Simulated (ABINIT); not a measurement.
# A GW chain in ABINIT: CaS (Oldhamite), part 3 of 3

How does a plane-wave GW calculation on CaS (Oldhamite) run from the first input to the gap?

ABINIT 10.8.3; PBE and many-body steps on it, plane waves. Known limits of the many-body steps: not at the basis limit; coarse k mesh.

So far. Step 4 (Empty states on the mesh, 4×4×4 mesh, 184 bands): On this mesh the gap is 2.353 eV. Step 5 (Screening, 4×4×4 mesh, 176 bands, screening to 195.9 eV): Local fields lower ε∞ by 15 %. On a Γ-centred mesh this coarse the value itself is usually too large, while a short band sum pulls it down.

The database entry behind the starting cell differs from later determinations by our own check (0.1 to 0.3 % short, probably kX units), so it need not match the best structure at ambient conditions.

## Step 6: Self-energy, 4×4×4 mesh, 176 bands, screening to 195.9 eV

The self-energy is evaluated for the states that the input lists, and the levels follow from it, in one-shot runs by the linearised quasiparticle equation.

This step: G0W0 on PBE, plane waves, norm-conserving pseudopotentials.

Contents of run.abi:

```
acell 3*1.0 Angstrom
rprim 
  -0.000000000000 2.843000000000 2.843000000000
  2.843000000000 0.000000000000 2.843000000000
  2.843000000000 2.843000000000 0.000000000000
ntypat 2
znucl 20 16
natom 2
typat 1 2
xred 
  0.000000000000 0.000000000000 0.000000000000
  0.500000000000 0.500000000000 0.500000000000
pp_dirpath "pseudos"
pseudos "Ca.upf, S.upf"
ecut 28
ngkpt 4 4 4
nshiftk 1
shiftk 0 0 0
kptopt 1
chksymbreak 0
istwfk *1
occopt 1
irdwfk 1
optdriver 4
nband 176
gwcalctyp 0
ecutsigx 28
symsigma 1
nkptgw 2
kptgw 
  0.0000000000 0.0000000000 0.0000000000
  0.5000000000 0.5000000000 0.0000000000
bdgw 
  6 11
  7 10
ecuteps 7.2
irdscr 1
ppmodel 1
indata_prefix "in"
outdata_prefix "out"
tmpdata_prefix "tmp"
```

Launch:

```sh
OMP_NUM_THREADS=1 mpirun -n 4 abinit run.abi > log
```

Numbers of over 12 decimals in the logs are rounded to 6 here.

What it wrote:

```text
.Version 10.8.3 of ABINIT. v10.8.2 released Aug 2026.

 Symmetries : space group Fm -3 m (#225); Bravais cF (face-center cubic)
[... echo of the input left out ...]
== DATASET  1 ==================================================================
-   mpi_nproc: 4, omp_nthreads: 1 (-1 if OMP is not activated)

--- !DatasetInfo
iteration_state: {dtset: 1, }
dimensions: {natom: 2, nkpt: 8, mband: 176, nsppol: 1, nspinor: 1, nspden: 1, mpw: 2209, }
cutoff_energies: {ecut:  28.0, pawecutdg:  -1.0, }
electrons: {nelect:   1.60000000E+01, charge:   0.00000000E+00, occopt:   1.00000000E+00, tsmear:   1.00000000E-02, }

 SIGMA: Calculation of the GW corrections

 Based on a program developped by R.W. Godby, V. Olevano, G. Onida, and L. Reining.
 Incorporated in ABINIT by V. Olevano, G.-M. Rignanese, and M. Torrent.
.Using double precision arithmetic ; gwpc =  8

[... cell and pseudopotentials left out ...]
--------------------------------------------------------------------------------

 ==== K-mesh for the wavefunctions ====
 Number of points in the irreducible wedge :     8
[... list of points left out ...]
 Together with 48 symmetry operations and time-reversal symmetry
 yields    64 points in the full Brillouin Zone.

 ==== Q-mesh for screening function ====
 Number of points in the irreducible wedge :     8
[... list of points left out ...]
 Together with 48 symmetry operations and time-reversal symmetry
 yields    64 points in the full Brillouin Zone.

 vcoul_init : cutoff-mode = AUXILIARY_FUNCTION
 q-points for optical limit:   1
     1)      0.000010    0.000020    0.000030
 setmesh: FFT mesh size selected  =    40x   40x   40
          total number of points  =        64000

 Number of electrons calculated from density =   16.0000; Expected =   16.0000
 average of density, n =  0.051590
 r_s =    1.6664
 omega_plasma =   21.9097 [eV]

 === KS Band Gaps ===
  >>>> For spin  1
   Minimum direct gap =   3.1624 [eV], located at k-point      :   0.5000  0.5000  0.0000
   Fundamental gap    =   2.3533 [eV], Top of valence bands at :   0.0000  0.0000  0.0000
                                       Bottom of conduction at :   0.5000  0.5000  0.0000
 SIGMA fundamental parameters:
 PLASMON POLE MODEL  1
 number of plane-waves for SigmaX                 2133
 number of plane-waves for SigmaC and W            283
 number of plane-waves for wavefunctions          2133
 number of bands                                   176
 number of independent spin polarizations            1
 number of spinorial components                      1
 number of k-points in IBZ                           8
 number of q-points in IBZ                           8
 number of symmetry operations                      48
 number of k-points in BZ                           64
 number of q-points in BZ                           64
 number of frequencies for dSigma/dE                 9
 frequency step for dSigma/dE [eV]                0.25
 number of omega for Sigma on real axis              0
 max omega for Sigma on real axis  [eV]           0.00
 zcut for avoiding poles [eV]                     0.10

 EPSILON^-1 parameters (SCR file):
 dimension of the eps^-1 matrix on file            283
 dimension of the eps^-1 matrix used               283
 number of plane-waves for wavefunctions          2133
 number of bands                                   176
 number of q-points in IBZ                           8
 number of frequencies                               2
 number of real frequencies                          1
 number of imag frequencies                          1

 matrix elements of self-energy operator (all in [eV])

 Perturbative Calculation

--- !SelfEnergy_ee
iteration_state: {dtset: 1, }
kpoint     : [   0.000,    0.000,    0.000, ]
spin       : 1
KS_gap     :    4.163
QP_gap     :    6.552
Delta_QP_KS:    2.389
data: !SigmaeeData |
     Band     E0 <VxcDFT>   SigX SigC(E0)      Z dSigC/dE  Sig(E)    E-E0       E
        6   4.216 -13.125 -16.180   1.603   0.782  -0.278 -14.261  -1.136   3.080
        7   4.216 -13.125 -16.180   1.603   0.782  -0.278 -14.261  -1.136   3.080
        8   4.216 -13.125 -16.180   1.603   0.782  -0.278 -14.261  -1.136   3.080
        9   8.379 -12.199  -6.191  -4.459   0.809  -0.236 -10.946   1.253   9.631
       10   8.379 -12.199  -6.191  -4.459   0.809  -0.236 -10.946   1.253   9.631
       11   8.379 -12.199  -6.191  -4.459   0.809  -0.236 -10.946   1.253   9.631

--- !SelfEnergy_ee
iteration_state: {dtset: 1, }
kpoint     : [   0.500,    0.500,    0.000, ]
spin       : 1
KS_gap     :    3.162
QP_gap     :    5.150
Delta_QP_KS:    1.987
data: !SigmaeeData |
     Band     E0 <VxcDFT>   SigX SigC(E0)      Z dSigC/dE  Sig(E)    E-E0       E
        7   3.407 -12.649 -16.057   1.844   0.780  -0.281 -13.869  -1.221   2.186
        8   3.407 -12.649 -16.057   1.844   0.780  -0.281 -13.869  -1.221   2.186
        9   6.569 -10.200  -5.414  -3.849   0.819  -0.222  -9.433   0.767   7.336
       10   9.816 -15.059  -8.130  -4.715   0.801  -0.248 -13.285   1.774  11.590

== END DATASET(S) ==============================================================
================================================================================

 -outvars: echo values of variables after computation  --------
           etotal      0.0000000000E+00
            nband         176
             nkpt           8
          spgroup         225
 [... the other variables as echoed above ...]

 Calculation completed.
```

It took 24 s on 4 MPI ranks of Intel Xeon Platinum 8259CL at 2.50GHz (Skylake/Cascade Lake), shared host; peak memory 0.99 GiB; 95 s of CPU time.

This step gave:

| Item | Value |
| --- | --- |
| G0W0 gap on the points computed | 4.256 eV |
| starting gap on the mesh | 2.353 eV |
| k of the valence top | 0, 0, 0 |
| k of the conduction bottom | 0.5, 0.5, 0 |
| Z at the valence top | 0.782 |
| Z at the conduction bottom | 0.819 |
| least direct G0W0 gap on the computed points | 5.15 eV |

The gap on the mesh goes from 2.35 eV to 4.26 eV, a correction of +1.90 eV.

Limits: finite bands, cutoff and mesh; coarse k mesh. v1 is the top filled band, c1 the lowest empty one. Levels before and after the correction, in eV, zero at the valence-band top of each column:

|  | conduction bottom | valence top |
| --- | --- | --- |
| Kohn-Sham | 2.35 | 0.00 |
| G0W0 | 4.26 | 0.00 |

|  | level | energy (eV) |
| --- | --- | --- |
| Kohn-Sham | Γ v3-v1 | 0.000 |
| Kohn-Sham | Γ c1-c3 | 4.163 |
| Kohn-Sham | (0.5 0.5 0) v2-v1 | -0.809 |
| Kohn-Sham | (0.5 0.5 0) c1 | 2.353 |
| Kohn-Sham | (0.5 0.5 0) c2 | 5.600 |
| G0W0 | Γ v3-v1 | 0.000 |
| G0W0 | Γ c1-c3 | 6.551 |
| G0W0 | (0.5 0.5 0) v2-v1 | -0.894 |
| G0W0 | (0.5 0.5 0) c1 | 4.256 |
| G0W0 | (0.5 0.5 0) c2 | 8.510 |

## Step 7: Where the time went

Times are wall times on 4 MPI ranks of Intel Xeon Platinum 8259CL at 2.50GHz (Skylake/Cascade Lake), shared host, good to a factor of about two.

| step | time | share | memory (GiB) |
| --- | --- | --- | --- |
| ground state | 9.6 s | 8 % | 0.32 |
| bands along the symmetry lines | 18 s | 16 % | 0.3 |
| empty states on the mesh | 23 s | 20 % | 1.3 |
| screening | 41 s | 35 % | 0.9 |
| self-energy | 24 s | 21 % | 0.99 |

## Step 8: Outcome

- PBE gap: 2.35 eV, indirect
- G0W0 gap on the mesh: 4.26 eV
- GW settings: 4×4×4 mesh, 176 bands, screening to 195.9 eV, Godby-Needs plasmon pole
- known limits: not at the basis limit; coarse k mesh

G0W0 moves the gap on the mesh from 2.35 eV to 4.26 eV (+1.90 eV), with Z of 0.78 and 0.82 at the edges. Local fields lower the RPA ε∞ on this mesh from 5.90 to 5.04; a Γ-centred mesh this coarse tends to raise both, most where the direct gap is narrow, while a short band sum lowers them. Only 2 of the mesh's irreducible points were corrected, so a valley elsewhere could overtake. The dearest step here is «screening». Bands and cutoff are finite, so the gap is not at the basis limit. The miss can reach some tenths of an eV and take either sign; the mesh is an error of its own. In the G0W0 run levels were corrected at 2 k points alone, so a gap called «on the mesh» is the least over those, and an edge elsewhere would be missed. The 4×4×4 mesh is coarse for this cell, which bears on the long-range parts of exchange and screening.

[Paths, hosts, dates, memory and timing lines, banners, echoed tables and standing remarks are left out of the program output.]

[Logs are printed without paths, hosts, clocks, repeated set-up lines and the standing remarks that a program may print on its own settings, such as how far it seeks lower states.]

[Runs of the session that timed out or met a known fault of the program may be left out.]

[Hosts, paths, dates, database ids (printed as entryN), source tags and the programs' standing remarks are cut or masked in the printed files.]

[G0W0 gaps are taken among the corrected bands and points alone; a level outside them can change the order at an edge.]

[Where the unnamed code stands beside ABINIT at settings called matched, ABINIT's density can come from a denser mesh and the files from another edition; pairs whose starting gaps differed by over 0.03 eV were left out, so agreement reads better than it is.]
